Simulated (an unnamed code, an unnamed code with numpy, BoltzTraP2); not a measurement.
**What limits the mobility in LiF (Griceite)**

Aim: how strongly do carriers in LiF (Griceite) couple to the lattice, and what mobility can be expected?

Calculated with the unnamed code; DFT LDA, scalar-relativistic, plane waves, PAW.

## (1) Starting point

It takes space group Fm-3m (No. 225, cubic). Conventional cell: a = 4.028 Å, b = 4.028 Å, c = 4.028 Å, α = 90.00°, β = 90.00°, γ = 90.00°. Nearest to Li lie 6 F at 2.01 Å. Nearest to F lie 6 Li at 2.01 Å. Farther neighbours and most contacts between anions are not listed.

## (2) Run at the given cell

The cell keeps its given size, so that the results do not carry the functional's error in volume. Symmetry or small forces leave the ions in place.

input.yaml reads:

```yaml
crystal:
  lattice:
    - [0.0, 2.014, 2.014]
    - [2.014, 0.0, 2.014]
    - [2.014, 2.014, 0.0]
  atoms:
    - { symbol: Li, position: [0.0, 0.0, 0.0] }
    - { symbol: F, position: [0.5, 0.5, 0.5] }
kpoints:
  mp_grid: { grid: [10, 10, 10] }
hamiltonian:
  xc: lda
scf:
  occupations: { method: gaussian, width: 0.02 }
output:
  forces: true
  stress: true
  eigenvalues: true
  populations: true
```

Command:

```bash
dft run input.yaml --threads 4 --pin off --max-ram 9216MiB --backend cpu --events-out ev --progress --plain --runs-dir out
```

Numbers of over 12 decimals in the logs are rounded to 6 here.

The log of the run:

```text
Engine: dft, aarch64-unknown-linux-gnu
Pseudopotentials: kind: paw
Pseudopotential: Li, paw, valence charge 3, recommended cutoff 420 eV (normal), Li.paw
Pseudopotential: F, paw, valence charge 7, recommended cutoff 420 eV (normal), F.paw
Functional definition: SPW92
  exchange = slater_x
  correlation = pw_c
Crystal: 2 atoms, lattice volume = 16.338 Å³
Basis set: ecut = 420 eV, 331 PW (Γ)
[...]
k-point 2: bands = ["-39.0955", "-18.8534", "-0.4178", "0.4983", "0.4983", "10.3382", "18.9743", "21.3346", "21.3346"]
  k-point 46: bands = ["-39.0317", "-18.2971", "-1.8759", "-1.2396", "-0.2488", "15.1154", "15.4256", "17.6184", "19.5756"]
--- Löwdin populations: 2 sites ---
  site symbol       q [e]
     0     Li      2.2285
     1      F      7.7075
  spilling = 0.006402 (of n_electrons = 10.000000)
[key lines of the parts left out:]
SCF converged after 6 iterations
Free energy (F): -998.666306 eV
Fermi energy:    5.002493 eV
P = ⅓ Tr σ = -6.4590 GPa (-64.590 kbar)
```

The job ended after 0.29 s (4 threads of Arm Neoverse V2, shared host; peak memory 0.25 GiB).

Numbers from this step:

- free energy: -998.6663 eV
- pressure: -6.459 GPa
- energy per atom: -499.3332 eV
- volume per atom: 8.169 Å³
- VBM k: 0, 0, 0
- CBM k: 0, 0, 0
- gap on the ground-state mesh: 8.843 eV
- direct gap on the ground-state mesh: 8.843 eV

At this level the gap is 8.84 eV on the k-mesh of the self-consistent run, which can miss the band edges.

## (3) Effective masses

Central differences along 13 directions give the curvature at each extremum. Two step lengths are used, which the caption names.

input.yaml, the sections that differ from step 2:

```yaml
scf:
  occupations: { method: gaussian, width: 0.01 }
  n_extra_bands: 8
output:
  eigenvalues: true
  eigenstates:
    kpoints:
      - [0.0, 0.0, 0.0]
      - [0.0, 0.002564304, 0.002564304]
      - [0.002564304, 0.0, 0.002564304]
      - [0.002564304, 0.002564304, 0.0]
      - [0.001813237, 0.001813237, 0.003626474]
      - [-0.001813237, 0.001813237, 0.0]
      - [0.001813237, 0.003626474, 0.001813237]
      - [-0.001813237, 0.0, 0.001813237]
      [... 98 more points cut here ...]
checkpoint:
  read: start.run
  write: ck
  compress: false
  write_wavefunctions: false
  write_every: 100000
# crystal, kpoints, hamiltonian: as in step 2
```

The log of the run:

```text
[...]
Crystal: 2 atoms, lattice volume = 16.338 Å³
Basis set: ecut = 420 eV, 331 PW (Γ)
Bands: 13, of which v1, the nominal top of the filled ones, is band 5 counted from 1 (4 counted from 0)
Symmetry: 48 space group operations
[...]
k-points: 47 of 1000
[...]
--- Band table (eV; the first three rows and the last of 47) ---
  k-point 0: bands = [... 1 lower, -18.9991, 0.5808, 0.5808, 0.5808, 9.4241, 24.0334, 24.0334, 24.0334, ... 4 higher]
  k-point 1: bands = [... 1 lower, -18.9596, 0.2867, 0.5576, 0.5576, 9.7103, 21.4244, 22.8203, 22.8203, ... 4 higher]
  k-point 2: bands = [... 1 lower, -18.8534, -0.4179, 0.4983, 0.4983, 10.3382, 18.9743, 21.3346, 21.3346, ... 4 higher]
  k-point 46: bands = [... 1 lower, -18.2971, -1.8759, -1.2396, -0.2488, 15.1154, 15.4256, 17.6184, 19.5756, ... 4 higher]
[key lines of the parts left out:]
SCF converged after 3 iterations
Free energy (F): -998.666306 eV
Fermi energy:    5.002467 eV
```

Run time: 0.42 s. Hardware: 4 threads; peak memory 0.24 GiB.

Numbers from this step:

```yaml
gap: 8.841 eV
least_direct_gap_at_the_extrema: 8.843 eV
```

Principal masses from central differences at 0.008 and 0.03 1/Å; none where several bands meet, where no mass tensor could be fitted or where the gap at the point is too small for a parabola. Band extrema:

| band | point | k1 | k2 | k3 | valleys in the zone | degeneracy | E - E_VBM (eV) | direct gap there (eV) | m1 (m_e) | m2 (m_e) | m3 (m_e) | DOS mass of one valley (m_e) | conductivity mass (m_e) | non-parabolicity (1/eV) |
| --- | --- | --- | --- | --- | --- | --- | --- | --- | --- | --- | --- | --- | --- | --- |
| conduction | Γ | 0 | 0 | 0 | 1 | 1 | 8.841 | 8.843 | 0.9 | 0.9 | 0.9 | 0.9 | 0.9 | - |
| valence | Γ-K 0.19 | 0 | 0.0705 | -0.0705 | 12 | 1 | 0 | 9.221 | - | - | - | - | - | - |

The refined gap is 8.841 eV, within a few meV of the value on the ground-state mesh.

## (4) Deformation potentials

Levels of different cells share no zero. Differences between bands need none; single edges are taken against the potential at the nuclei and a deep semicore band.

This step: DFT LDA, scalar-relativistic, plane waves, PAW (unnamed code with numpy post-processing).

This step gave:

| Property | Result |
| --- | --- |
| bulk modulus | 58.3 GPa |
| conduction volume potential | -6.603 eV, from the deepest semicore band |
| valence volume potential | 2.345 eV, from the deepest semicore band |
| C11 | 97.7 GPa |
| C12 | 38.5 GPa |
| C44 | 61.1 GPa |
| effective acoustic potentials | 6.6 eV, electrons, as the scattering model takes them: the volume part, with a shear part where a uniaxial potential or b and d were obtained; below cubic symmetry the r.m.s. over the strain directions that were run, each counted once |
| volume deformation potential of the gap | -8.948 eV, dE_gap/dlnV |
| pressure coefficient of the gap | 153.5 meV/GPa |

Central differences at +-0.005; hydro per unit volume strain; trig: xy = yz = xz; mean over a degenerate set; potential at the nuclei: smooth potential under a Gaussian of 0.2 Å, mean over atoms; neither reference gives absolute potentials. Deformation, by row:

| strain | band | point | kx (Å⁻¹) | ky (Å⁻¹) | kz (Å⁻¹) | dE/d(strain), from the electrostatic potential at the nuclei (eV) | the same from the deepest semicore band (eV) | lowest branch less the mean (eV) | highest branch less the mean (eV) |
| --- | --- | --- | --- | --- | --- | --- | --- | --- | --- |
| hydro | conduction | Γ | 0 | 0 | 0 | -7.926 | -6.603 | - | - |
| hydro | valence | Γ-K 0.19 | 0 | 0.22 | -0.22 | 1.021 | 2.345 | - | - |
| zz | conduction | Γ | 0 | 0 | 0 | -7.929 | -6.598 | - | - |
| zz | valence | Γ-K 0.19 | 0 | 0.22 | -0.22 | 1.306 | 2.637 | - | - |
| zz | valence | Γ-K 0.19 | 0.22 | -0.22 | 0 | 0.442 | 1.773 | - | - |
| trig | conduction | Γ | 0 | 0 | 0 | -0.011 | -0.004 | - | - |
| trig | valence | Γ-K 0.19 | 0 | 0.22 | -0.22 | -4.674 | -4.668 | - | - |
| trig | valence | Γ-K 0.19 | -0.22 | 0 | -0.22 | 5.214 | 5.22 | - | - |

One per cent more volume, by uniform scaling, moves the gap of 8.84 eV by -89 meV.

## (5) Linear response at Γ

The response to fields and displacements at Γ gives ε∞, the Born charges and the optical modes.

This step: DFT LDA, scalar-relativistic, plane waves, PAW (unnamed code).

input.yaml, the sections that differ from step 3:

```yaml
scf:
  occupations: { method: fixed }
output:
  eigenvalues: true
phonons:
  method: dfpt
  dielectric: true
  rigid_motions: translations
# crystal, kpoints, hamiltonian: as in step 3
# checkpoint: removed
```

The log of the run:

```text
[...]
Crystal: 2 atoms, lattice volume = 16.338 Å³
Basis set: ecut = 420 eV, 331 PW (Γ), exchange–correlation on 40×40×40 points (8 copies of the dense FFT grid, shifted against one another)
Bands: 9, of which v1, the nominal top of the filled ones, is band 5 counted from 1 (4 counted from 0)
Symmetry: 48 space group operations
k-points: 102 of 1000 (irreducible under 8 space group operations, time reversal used)
[...]
optical modes at Γ + LO–TO along q̂ = [1.0000, 0.0000, 0.0000]:
      ω (cm⁻¹)  modes    IR ((D/Å)²/amu)
[...]
optical modes at Γ + LO–TO along q̂ = [0.0000, 1.0000, 0.0000]:
      ω (cm⁻¹)  modes    IR ((D/Å)²/amu)
        259.34      2            10.0144
        616.27      1             5.0072
  optical modes at Γ + LO–TO along q̂ = [0.0000, 0.0000, 1.0000]:
      ω (cm⁻¹)  modes    IR ((D/Å)²/amu)
        259.34      2            10.0144
        616.27      1             5.0072
[key lines of the parts left out:]
SCF converged after 7 iterations
Free energy (F): -998.666307 eV
Fermi energy:    0.580854 eV
```

Wall time 2.9 s (4 threads); peak memory 0.31 GiB; 8.5 s of CPU time.

Numbers from this step:

| Property | Result |
| --- | --- |
| Γ frequencies | 0, 0, 0, 259.3, 259.3, 259.3 cm⁻¹ (negative: imaginary), no LO-TO term |
| point group | m-3m |

ε∞:

```
2.09 0.00 0.00
0.00 2.09 0.00
0.00 0.00 2.09
```

ε₀ (ions relaxed, fixed cell):

```
11.81  0.00  0.00
 0.00 11.81  0.00
 0.00  0.00 11.81
```

Born charge (rows field, columns displacement) (e), principal values of the symmetric part by kind of site:

| atom | atoms with these values | low | middle | high | mean |
| --- | --- | --- | --- | --- | --- |
| Li1 | 1 | 1.05 | 1.05 | 1.05 | 1.05 |
| F2 | 1 | -1.05 | -1.05 | -1.05 | -1.05 |

In full for Li1:

```
1.05 0.00 0.00
0.00 1.05 0.00
0.00 0.00 1.05
```

Transverse modes. Infrared lines, with heights relative to the strongest:

| position (cm⁻¹) | label | IR intensity ((D/A)^2/amu), degenerate modes summed, relative |
| --- | --- | --- |
| 259 | T1u | 100 |

No LO-TO term; unit eigenvectors of the mass-weighted matrix. Modes at Γ, with each element's share of the kinetic energy:

| mode | frequency (cm⁻¹) | symmetry | Li % | F % |
| --- | --- | --- | --- | --- |
| 1 | 0.0 | T1u | 27 | 73 |
| 2 | 0.0 | T1u | 27 | 73 |
| 3 | 0.0 | T1u | 27 | 73 |
| 4 | 259.3 | T1u | 73 | 27 |
| 5 | 259.3 | T1u | 73 | 27 |
| 6 | 259.3 | T1u | 73 | 27 |

Displacements in mode 4 (259.3 cm⁻¹), the largest set to 1:
```
Li1  0.00  0.00  1.00
F2   0.00  0.00 -0.37
```

The ions raise the dielectric constant from 2.09 to 11.8, as means over the axes. At Γ itself the modes leave out the LO-TO term; with it the longitudinal polar modes lie above their transverse partners.

## (6) Polaron and mobility models

The masses and dielectric data now enter closed formulas: Feynman's polaron for polar coupling.

This step: DFT LDA, scalar-relativistic, plane waves, PAW (unnamed code with numpy post-processing).

This step gave:

```
electron hydrogenic level : 87.8 meV, effective-mass donor or acceptor, conductivity mass and static constant
electron bohr radius      : 6.95 Å
```

Isotropic Froehlich model, one effective LO mode; binding, v, w, mass and radius near 0 K, while the mobility takes v and w at 300 K. Polarons, by row:

| carrier | Froehlich alpha | alpha hw (meV) | Feynman binding energy (meV) | v | w | model mass v²/w² (band masses) | radius (Å) | Hellwarth mobility at 300 K (cm²/Vs) |
| --- | --- | --- | --- | --- | --- | --- | --- | --- |
| electron | 4.98 | 381 | 416 | 4.02 | 2.08 | 3.72 | 7.52 | 3.55 |
| hole | 10.3 | 788 | 1090 | 13.5 | 1.18 | 130 | 1.7 | 0.433 |

Polar modes alone. The electron mobility, Hellwarth polaron by temperature:

| temperature (K) | electron mobility, Hellwarth polaron (cm²/Vs) |
| --- | --- |
| 100 | 536 |
| 150 | 41.1 |
| 200 | 11.9 |
| 300 | 3.55 |
| 400 | 2 |
| 500 | 1.47 |
| 700 | 1.1 |

Polar modes alone. Table of hole mobility, Hellwarth polaron by temperature:

| temperature (K) | hole mobility, Hellwarth polaron (cm²/Vs) |
| --- | --- |
| 100 | 276 |
| 150 | 13.2 |
| 200 | 2.64 |
| 300 | 0.433 |
| 400 | 0.149 |
| 500 | 0.0744 |
| 700 | 0.0358 |

Formulas: α = (e²/4πε₀ħ)(1/ε∞ − 1/ε₀)√(m/2ħω) with the density-of-states mass of one valley; Feynman's variational v and w at temperature (Ōsaka), with Hellwarth's mobility on the conductivity mass; acoustic rate ∝ D² kT g(E)/C; Brooks–Herring impurities; elastic rates added at each energy, and the polar term solved with its in-scattering on Rode's ladder of energies E ± ħω; hydrogenic level 13.6 eV · m/ε₀² on the conductivity mass.

The models took:

| Property | Result |
| --- | --- |
| masses from | DFT LDA, scalar-relativistic, plane waves, PAW  |
| coupling from | DFT LDA, scalar-relativistic, plane waves, PAW  |
| ε∞ | 2.091  |
| ε static | 11.81  |
| LO energy | 76.41 meV, effective (Hellwarth-Biaggio B) |
| longitudinal modulus | 122.9 GPa |
| potential reference | deepest semicore band  |
| electron DOS mass | 0.9 m_e, one valley and band |
| electron conductivity mass | 0.9 m_e |
| electron valleys or bands | 1  |
| hole DOS mass | 3.85 m_e, one valley and band |
| hole conductivity mass | 3.28 m_e |
| hole valleys or bands | 12  |

## (7) What came out

```json
{
  "electron polaron": "α = 4.98, binding 416 meV, Hellwarth mobility (polar modes) 3.55 cm²/Vs at 300 K",
  "hole polaron": "α = 10.3, binding 1090 meV, Hellwarth mobility (polar modes) 0.433 cm²/Vs at 300 K",
  "electron hydrogenic level": "87.8 meV, effective-mass donor or acceptor, conductivity mass and static constant",
  "electron bohr radius": "6.95 Å"
}
```

In words: The electron couples with intermediate strength. The hole couples strongly (α over 6): the continuum model fails near the lattice spacing, and a small polaron is likely. No relaxation-time mobility is given for the electron: its polar coupling is too strong for a scattering picture. No relaxation-time mobility is given for the hole: its polar coupling is too strong for a scattering picture. The continuum model cannot tell whether a carrier traps itself on a few atoms, as holes do in many halides and oxides. The polaron radius of the hole lies under the size of the cell, where the continuum picture fails. These are closed-form models on parabolic, isotropic bands, good for trends. They leave out intervalley, optical deformation and piezoelectric scattering, so where polar coupling is weak the mobilities can be several times too high, for holes up to ten times. Semilocal functionals usually give gaps that are too small, and light masses that are too light along with them. The cell is held at the given size, where this functional leaves a pressure of -6.5 GPa; gaps, masses and elastic constants belong to that cell. Heavy hole masses rest on level differences of a few meV, which the changing plane-wave count disturbs at this cutoff; they can be off by a quarter.

[Launcher and loader lines and one remark on files are left out of these logs.]

[Logs are printed without paths, hosts, clocks, repeated set-up lines and the standing remarks that a program may print on its own settings, such as how far it seeks lower states.]

[Hosts, paths, dates, database ids (printed as entryN), source tags and the programs' standing remarks are cut or masked in the printed files.]
